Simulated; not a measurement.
**Lattice dynamics of BeSe (F-43m)**

How does BeSe (F-43m) vibrate, and is this structure a minimum?

Method: DFT LDA, scalar-relativistic, plane waves, PAW; PAW set soft_1.

The database entry behind the starting cell differs from later determinations by our own check (about 1.3 % short), so it need not match the best structure at ambient conditions.

**1. Set-up**

Symmetry: F-43m, No. 216, cubic system. The conventional cell has a = 5.070 Å, b = 5.070 Å, c = 5.070 Å, α = 90.00°, β = 90.00°, γ = 90.00°. Be has 4 Se at 2.20 Å nearest. Nearest to Se lie 4 Be at 2.20 Å. Farther neighbours and most contacts between anions are not listed.

As a file:

```cif
data_structure
_symmetry_space_group_name_H-M 'P 1'
_symmetry_Int_Tables_number 1
_cell_length_a 3.5850
_cell_length_b 3.5850
_cell_length_c 3.5850
_cell_angle_alpha 60.000
_cell_angle_beta 60.000
_cell_angle_gamma 60.000
_cell_volume 32.58
loop_
_atom_site_label
_atom_site_type_symbol
_atom_site_fract_x
_atom_site_fract_y
_atom_site_fract_z
_atom_site_occupancy
Be1 Be 0.00000 0.00000 0.00000 1
Se2 Se 0.25000 0.25000 0.25000 1
```

**2. Relaxation**

Harmonic phonons are second derivatives at a point where the forces vanish, and they are wanted at zero stress, so atoms and cell are relaxed first.

Input file input.yaml:

```yaml
crystal:
  lattice:
    - [0.0, 2.535, 2.535]
    - [2.535, 0.0, 2.535]
    - [2.535, 2.535, 0.0]
  atoms:
    - { symbol: Be, position: [0.0, 0.0, 0.0] }
    - { symbol: Se, position: [0.25, 0.25, 0.25] }
kpoints:
  mp_grid: { grid: [10, 10, 10] }
hamiltonian:
  xc: lda
  pseudopotentials: { kind: paw, paw: { folder: soft_1 }, xc_functional: pbe }
scf:
  occupations: { method: gaussian, width: 0.02 }
output:
  forces: true
  stress: true
  eigenvalues: true
relax:
  adjacent_minimum: "off"
  f_tol: 0.005
  max_steps: 80
  cell: { stress_tol: 0.05 }
```

Launch:

```console
$ dft run input.yaml --threads 4 --pin off --max-ram 10240MiB --backend cpu --events-out ev --progress --plain --runs-dir out
```

Numbers of over 12 decimals in the logs are rounded to 6 here.

What it wrote:

```text
Engine: dft, x86_64-unknown-linux-gnu
Pseudopotentials: kind: paw
Pseudopotential: Be, paw, valence charge 2, recommended cutoff 420 eV (normal), soft_1/Be.paw
Pseudopotential: Se, paw, valence charge 16, recommended cutoff 420 eV (normal), soft_1/Se.paw
Functional definition: SPW92
  exchange = slater_x
  correlation = pw_c
Crystal: 2 atoms, lattice volume = 32.581 Å³
Basis set: ecut = 420 eV, 609 PW (Γ)
Bands: 13, of which v1, the nominal top of the filled ones, is band 9 counted from 1 (8 counted from 0)
Symmetry: 24 space group operations
Space group: F-43m (ITA 216), of the structure as read, at distance tolerance 3.2e-5 Å
k-points: 47 of 1000 (time reversal used)
Non-local potential: Be, projectors of the file, l = 0: 2, l = 1: 2, l = 2: 1
Non-local potential: Se, projectors of the file, l = 0: 2, l = 1: 2, l = 2: 3, l = 3: 1
PAW form: soft (Blöchl's): semilocal exchange-correlation on the pseudo side does not see the compensation charge
PAW frozen core: Be, regenerated for the run's functional, and the local potential with it (the file was generated under x = pbe(κ = 0.804, μ = 0.219515), c = pbe(β = 0.066725))
PAW frozen core: Se, regenerated for the run's functional, and the local potential with it (the file was generated under x = pbe(κ = 0.804, μ = 0.219515), c = pbe(β = 0.066725))
PAW one-centre angular grid: Be, 110 points (default); XC on 64 Gauss nodes
PAW one-centre angular grid: Se, 590 points (default); XC on 64 Gauss nodes
Initial density: superposition of atomic densities (chi_scale 0.1, normalization cell, long waves kept (reshape's long-wave potential 0.00 eV rms))
Initial wavefunctions: pseudopotential atomic-orbital guess
Functional: x = slater, c = lda
SCF iter   1: F=—  HF=-5473.333769 eV  |F-HF|=—  |Δ(HF+E_count)|=         —  Δρ=3.97e-2  dr2=5.22e-1  ethr=3.10e-3  ⟨swp⟩=5.8  Hψ=3655  notcnv=0
preconditioner: auto → none  [insulator: Δε(μ)=2.709 eV  Ē_g=12.416 eV  σ=0.020 eV  W_gap=1.00  n_scr=8 (ndim 8)  ℏωp=18.4 eV  f_vac=0.000  D(μ)=0.00/eV (n_scr^D=0)  ε∞_Penn≈3.2]
SCF iter   2: F=—  HF=-5473.162858 eV  |F-HF|=—  |Δ(HF+E_count)|=   1.71e-1  Δρ=1.62e-2  dr2=6.90e-2  ethr=2.90e-3  ⟨swp⟩=2.0  Hψ=1175  notcnv=0
SCF iter   3: F=—  HF=-5473.142879 eV  |F-HF|=—  |Δ(HF+E_count)|=   2.00e-2  Δρ=2.16e-3  dr2=1.33e-3  ethr=3.83e-4  ⟨swp⟩=2.3  Hψ=955  notcnv=0
SCF iter   4: F=—  HF=-5473.142327 eV  |F-HF|=—  |Δ(HF+E_count)|=   5.52e-4  Δρ=1.05e-3  dr2=1.34e-4  ethr=7.39e-6  ⟨swp⟩=2.0  Hψ=1222  notcnv=0
SCF iter   5: F=—  HF=-5473.142312 eV  |F-HF|=—  |Δ(HF+E_count)|=   1.50e-5  Δρ=1.75e-4  dr2=3.89e-6  ethr=7.46e-7  ⟨swp⟩=2.4  Hψ=803  notcnv=0
SCF iter   6: F=—  HF=-5473.142311 eV  |F-HF|=—  |Δ(HF+E_count)|=   7.28e-7  Δρ=1.73e-5  dr2=6.33e-8  ethr=5.56e-10  ⟨swp⟩=3.4  Hψ=2711  notcnv=0
SCF iter   7: F=-5473.142311 eV  HF=-5473.142311 eV  |F-HF|=3.86e-10  |Δ(HF+E_count)|=   1.57e-8  Δρ=2.37e-6  dr2=7.86e-10  ethr=3.51e-10  ⟨swp⟩=2.1  Hψ=2235  notcnv=0
SCF 1 converged in 7 iterations: F = -5473.142311 eV  dr2 = 7.86e-10
  greatest PAW one-centre occupation: 1.000 electrons in one spin orbital (limit 2), on the Se atom at site 1 (counted from 0), in its partial waves of l = 2
relax step   1: F+E_penalty+E_count = -5473.14231125 eV  Δ(F+E_penalty+E_count) = +0.000e0 eV  max|allowed force component| = 1.709e-16 eV/Å  Δτ_max = 0.0000 Å  P = +0.566 GPa  Ω = 32.581 Å³  (7 SCF iters, dr2 threshold 1.00e-7 eV, accepted)
Crystal: 2 atoms, lattice volume = 32.747 Å³
Basis set: ecut = 420 eV, 645 PW (Γ)
Initial density: handed on by an earlier stage of this run
Initial wavefunctions: those handed on with the density
iter 1 solved again at ethr=4.38e-7 eV; its pass at ethr=3.10e-3 eV (dr2=7.88e-5 eV) is discarded
SCF iter   1: F=—  HF=-5473.142682 eV  |F-HF|=—  |Δ(HF+E_count)|=         —  Δρ=3.85e-4  dr2=7.79e-5  ethr=4.38e-7  ⟨swp⟩=2.1  Hψ=3977  notcnv=0
preconditioner: auto → none  [insulator: Δε(μ)=2.398 eV  Ē_g=12.303 eV  σ=0.020 eV  W_gap=1.00  n_scr=8 (ndim 8)  ℏωp=18.4 eV  f_vac=0.006  D(μ)=0.00/eV (n_scr^D=0)  ε∞_Penn≈3.2]
SCF iter   2: F=—  HF=-5473.142654 eV  |F-HF|=—  |Δ(HF+E_count)|=   2.77e-5  Δρ=1.20e-4  dr2=7.52e-6  ethr=4.33e-7  ⟨swp⟩=1.6  Hψ=689  notcnv=0
SCF iter   3: F=-5473.142652 eV  HF=-5473.142652 eV  |F-HF|=6.28e-8  |Δ(HF+E_count)|=   2.43e-6  Δρ=2.05e-5  dr2=1.10e-7  ethr=1.11e-9  ⟨swp⟩=3.7  Hψ=2947  notcnv=0
SCF 2 converged in 3 iterations: F = -5473.142652 eV  dr2 = 1.10e-7
relax step   2: F+E_penalty+E_count = -5473.14265154 eV  Δ(F+E_penalty+E_count) = -3.403e-4 eV  max|allowed force component| = 8.415e-17 eV/Å  Δτ_max = 0.0000 Å  P = +0.133 GPa  Ω = 32.747 Å³  energy of the carried Pulay correction = -2.084e-5 eV  (3 SCF iters, dr2 threshold 2.00e-7 eV, accepted)
Crystal: 2 atoms, lattice volume = 32.798 Å³
iter 1 solved again at ethr=4.73e-8 eV; its pass at ethr=3.10e-3 eV (dr2=8.52e-6 eV) is discarded
SCF iter   1: F=—  HF=-5473.142669 eV  |F-HF|=—  |Δ(HF+E_count)|=         —  Δρ=1.27e-4  dr2=8.43e-6  ethr=4.73e-8  ⟨swp⟩=2.0  Hψ=3929  notcnv=0
preconditioner: auto → none  [insulator: Δε(μ)=2.402 eV  Ē_g=12.293 eV  σ=0.020 eV  W_gap=1.00  n_scr=8 (ndim 8)  ℏωp=18.3 eV  f_vac=0.006  D(μ)=0.00/eV (n_scr^D=0)  ε∞_Penn≈3.2]
SCF iter   2: F=—  HF=-5473.142667 eV  |F-HF|=—  |Δ(HF+E_count)|=   2.81e-6  Δρ=4.06e-5  dr2=8.43e-7  ethr=4.69e-8  ⟨swp⟩=1.5  Hψ=683  notcnv=0
SCF iter   3: F=-5473.142666 eV  HF=-5473.142666 eV  |F-HF|=1.25e-8  |Δ(HF+E_count)|=   2.28e-7  Δρ=9.01e-6  dr2=2.18e-8  ethr=2.44e-10  ⟨swp⟩=3.0  Hψ=2412  notcnv=0
SCF 3 converged in 3 iterations: F = -5473.142666 eV  dr2 = 2.18e-8
relax step   3: F+E_penalty+E_count = -5473.14266640 eV  Δ(F+E_penalty+E_count) = -1.487e-5 eV  max|allowed force component| = 1.022e-16 eV/Å  Δτ_max = 0.0000 Å  P = +0.001 GPa  Ω = 32.798 Å³  energy of the carried Pulay correction = -2.723e-5 eV  (3 SCF iters, dr2 threshold 4.40e-8 eV, accepted)
Initial wavefunctions: pseudopotential atomic-orbital guess (no wavefunctions were taken with the density)
iter 1 solved again at ethr=4.74e-7 eV; its pass at ethr=3.10e-3 eV (dr2=8.53e-5 eV) is discarded
SCF iter   1: F=—  HF=-5473.142662 eV  |F-HF|=—  |Δ(HF+E_count)|=         —  Δρ=3.05e-4  dr2=6.52e-7  ethr=4.74e-7  ⟨swp⟩=2.1  Hψ=5160  notcnv=0
preconditioner: auto → none  [insulator: Δε(μ)=2.403 eV  Ē_g=12.293 eV  σ=0.020 eV  W_gap=1.00  n_scr=8 (ndim 8)  ℏωp=18.3 eV  f_vac=0.006  D(μ)=0.00/eV (n_scr^D=0)  ε∞_Penn≈3.2]
SCF iter   2: F=—  HF=-5473.142684 eV  |F-HF|=—  |Δ(HF+E_count)|=   2.17e-5  Δρ=1.52e-4  dr2=1.60e-7  ethr=3.62e-9  ⟨swp⟩=1.3  Hψ=649  notcnv=0
SCF iter   3: F=—  HF=-5473.142691 eV  |F-HF|=—  |Δ(HF+E_count)|=   7.32e-6  Δρ=4.40e-6  dr2=5.67e-9  ethr=8.91e-10  ⟨swp⟩=1.0  Hψ=611  notcnv=0
SCF iter   4: F=-5473.142691 eV  HF=-5473.142691 eV  |F-HF|=4.55e-12  |Δ(HF+E_count)|=  8.07e-10  Δρ=1.62e-7  dr2=2.58e-12  ethr=1.00e-12  ⟨swp⟩=4.6  Hψ=3119  notcnv=0
SCF 4 converged in 4 iterations: F = -5473.142691 eV  dr2 = 2.58e-12
relax step   4: F+E_penalty+E_count = -5473.14269103 eV  Δ(F+E_penalty+E_count) = -2.462e-5 eV  max|allowed force component| = 7.855e-17 eV/Å  Δτ_max = 0.0000 Å  P = +0.001 GPa  Ω = 32.798 Å³  stress off target by 1.12e-3 GPa  SCF on the basis re-selected at this cell (its energy is not comparable with the rows above)  (4 SCF iters)
basis re-selected at this cell: Δ(F+E_penalty+E_count) = -2.462e-5 eV, ΔP = +0.000 GPa vs the last step (what re-selecting the basis moved, of the pressure what is left beyond the Pulay correction that the steps carried, after the strain that the cell walked since its last selection, with what the two solves' SCF thresholds leave and, on support functions, any second-order correction that the steps lacked; it is no measure of the basis error at this ecutwfc). The dense FFT grid was sized anew with the basis: this SCF ran on 25×25×25 points, the steps before it on 24×24×24, so part of this shift can come from that change (see relax.cell in the input reference). [rest of the remark cut]
SCF converged after 4 iterations
Free energy (F): -5473.142691 eV
Harris-Foulkes:  -5473.142691 eV  (|F-HF|=4.55e-12)
Internal energy: -5473.142691 eV  (E = F + TS)
E sigma→0 (E₀):  -5473.142691 eV
Fermi energy:    8.108380 eV
--- Per-component energies (eV) ---
  E_band       = -388.160746
  E_kinetic    = 133.287828
  E_local      = -2721.873089  (includes V_loc(G=0)·N_el)
  E_nonlocal   = -346.725027
  E_hartree    = 1427.515230
  E_xc         = -105.555124
  E_vxc        = -112.135194  (∫ρ·V_xc dr)
  E_paw        = -2100.232064  (= ΣΔE_a)
  E_vpaw       = -195.745412  (= ΣTr[D̂ρ^β])
  E_aug_tail   = -0.000363  (compensation charges beyond the density's cutoff)
  E_ewald      = -1761.807729
  E_core_change = 2.247647  (= ΣΔE_core)
  E_smearing   = -0.000000  (= −TS)
  E_closure    = -0.000000  (closes the sum)
  Σ components = -5473.142691   (vs F -5473.142691, Δ=0.00e0)
--- Forces (eV/Å), atoms counted from 1 ---
  atom   1  Be    -0.00000000    -0.00000000    -0.00000000
  atom   2  Se    -0.00000000     0.00000000    -0.00000000
  max |Σ_I F_I| component: 1.57e-16 eV/Å
--- Stress (GPa, compression-positive) ---
        0.001123       0.000000       0.000000
       -0.000000       0.001123       0.000000
        0.000000       0.000000       0.001123
  P = ⅓ Tr σ = 0.0011 GPa (0.011 kbar)
--- Band table (eV; the first three rows and the last of 47) ---
  k-point 0: bands = [... 5 lower, -7.1726, 6.9070, 6.9070, 6.9070, 11.3435, 11.8601, 11.8601, 11.8601]
  k-point 1: bands = [... 5 lower, -7.0690, 5.9487, 6.7564, 6.7564, 11.4686, 12.1071, 12.1071, 12.7187]
  k-point 2: bands = [... 5 lower, -6.7748, 4.2134, 6.4212, 6.4212, 11.4372, 12.6014, 12.6014, 14.5077]
  k-point 46: bands = [... 5 lower, -5.2281, 2.2311, 3.0777, 3.4635, 12.1250, 13.4556, 14.9839, 15.9398]
--- Relaxed structure (3 steps of the walk, 3 accepted, 1 SCFs on fresh bases) ---
  F+E_penalty+E_count = -5473.14269103 eV   max|allowed force component| = 7.855e-17 eV/Å   (the final SCF, on the basis selected at the relaxed cell)
  cell:  # Å, volume = 32.7982 Å³
    - [0, 2.540622, 2.540622]
    - [2.540622, 0, 2.540622]
    - [2.540622, 2.540622, 0]
  atoms:
    - { symbol: Be, position: [0, 0, 0] }
    - { symbol: Se, position: [0.250000, 0.250000, 0.250000] }
```

Elapsed: 1.8 s, on 4 threads of AMD EPYC 7R13 (Zen 3), shared host; peak memory 0.4 GiB.

Step by step:

| step | energy less that of the first step (eV) | largest force component (eV/Å) | pressure (GPa) | volume (Å³) |
| --- | --- | --- | --- | --- |
| 1 | 0.0000 | 0.0000 | 0.57 | 32.58 |
| 2 | -0.0003 | 0.0000 | 0.13 | 32.75 |
| 3 | -0.0004 | 0.0000 | 0.00 | 32.80 |
| 4* | -0.0004 | 0.0000 | 0.00 | 32.80 |

Relaxation steps marked * repeat the geometry before them on a plane-wave basis chosen anew for their cell, so energy and pressure can jump there.

Forces are held to the 24 operations that the run works with; a distortion that breaks them can't arise in this run.

| conventional cell, symmetrised | before | after | change |
| --- | --- | --- | --- |
| a (Å) | 5.070 | 5.081 | +0.2 % |
| b (Å) | 5.070 | 5.081 | +0.2 % |
| c (Å) | 5.070 | 5.081 | +0.2 % |
| volume (Å³/atom) | 16.29 | 16.40 | +0.7 % |

Final coordinates:

```xyz
2
Lattice="0.0000 2.5406 2.5406 2.5406 0.0000 2.5406 2.5406 2.5406 0.0000" Properties=species:S:1:pos:R:3 pbc="T T T"
Be    0.0000    0.0000    0.0000
Se    1.2703    1.2703    1.2703
```

Numbers from this step:

* pressure: 0.001123 GPa
* gap on the k-mesh: 2.403 eV
* volume per atom: 16.40 Å³
* direct gap on mesh: 4.437 eV

In this step the volume went from 16.29 to 16.40 Å³/atom.

**3. Tight relaxation**

Phonons need a cell at rest on their own settings, so the relaxation is repeated with tight tolerances on forces and stress on the k mesh and occupations of the first response run.

input.yaml, the sections that differ from step 2:

```yaml
crystal:
  lattice:
    - [0.0, 2.5406215856, 2.5406215856]
    - [2.5406215856, 0.0, 2.5406215856]
    - [2.5406215856, 2.5406215856, 0.0]
  atoms:
    - { symbol: Be, position: [0.0, 0.0, 0.0] }
    - { symbol: Se, position: [0.25, 0.25, 0.25] }
kpoints:
  mp_grid: { grid: [12, 12, 12] }
scf:
  occupations: { method: fixed }
relax:
  adjacent_minimum: "off"
  f_tol: 0.001
  max_steps: 60
  cell: { stress_tol: 0.01 }
# hamiltonian, output: as in step 2
```

What it wrote:

```text
[...]
Crystal: 2 atoms, lattice volume = 32.798 Å³
Basis set: ecut = 420 eV, 645 PW (Γ)
Bands: 13, of which v1, the nominal top of the filled ones, is band 9 counted from 1 (8 counted from 0)
Symmetry: 24 space group operations
[...]
k-points: 72 of 1728 (time reversal used)
[...]
k-point 71: bands = [... 5 lower, -5.2242, 2.3928, 2.8742, 3.4071, 12.9764, 14.0368, 14.1807, 15.1466]
--- Relaxed structure (1 steps of the walk, 1 accepted, 1 SCFs on fresh bases) ---
[...]
cell:  # Å, volume = 32.7982 Å³
    - [0.0, 2.5406215856, 2.5406215856]
    - [2.5406215856, 0.0, 2.5406215856]
    - [2.5406215856, 2.5406215856, 0.0]
  atoms:
    - { symbol: Be, position: [0.0, 0.0, 0.0] }
    - { symbol: Se, position: [0.25, 0.25, 0.25] }
[key lines of the parts left out:]
SCF converged after 5 iterations
Free energy (F): -5473.142734 eV
Fermi energy:    6.906949 eV
P = ⅓ Tr σ = 0.0006 GPa (0.006 kbar)
```

The job ended after 1.4 s (4 threads; peak memory 0.4 GiB; 4.8 s of CPU time).

Little changed from the start: no atom moved by 0.005 Å and no cell edge by 0.1 %.

Numbers from this step:

```
pressure : 6.10e-4 GPa
```

The forces vanish by symmetry and the pressure is 0.001 GPa, within the tolerances set. The cell now holds 16.40 Å³/atom.

(Part 1 of 3 ends here.)

[Logs are printed without paths, hosts, clocks, repeated set-up lines and the standing remarks that a program may print on its own settings, such as how far it seeks lower states.]

[Hosts, paths, dates, database ids (printed as entryN), source tags and the programs' standing remarks are cut or masked in the printed files.]
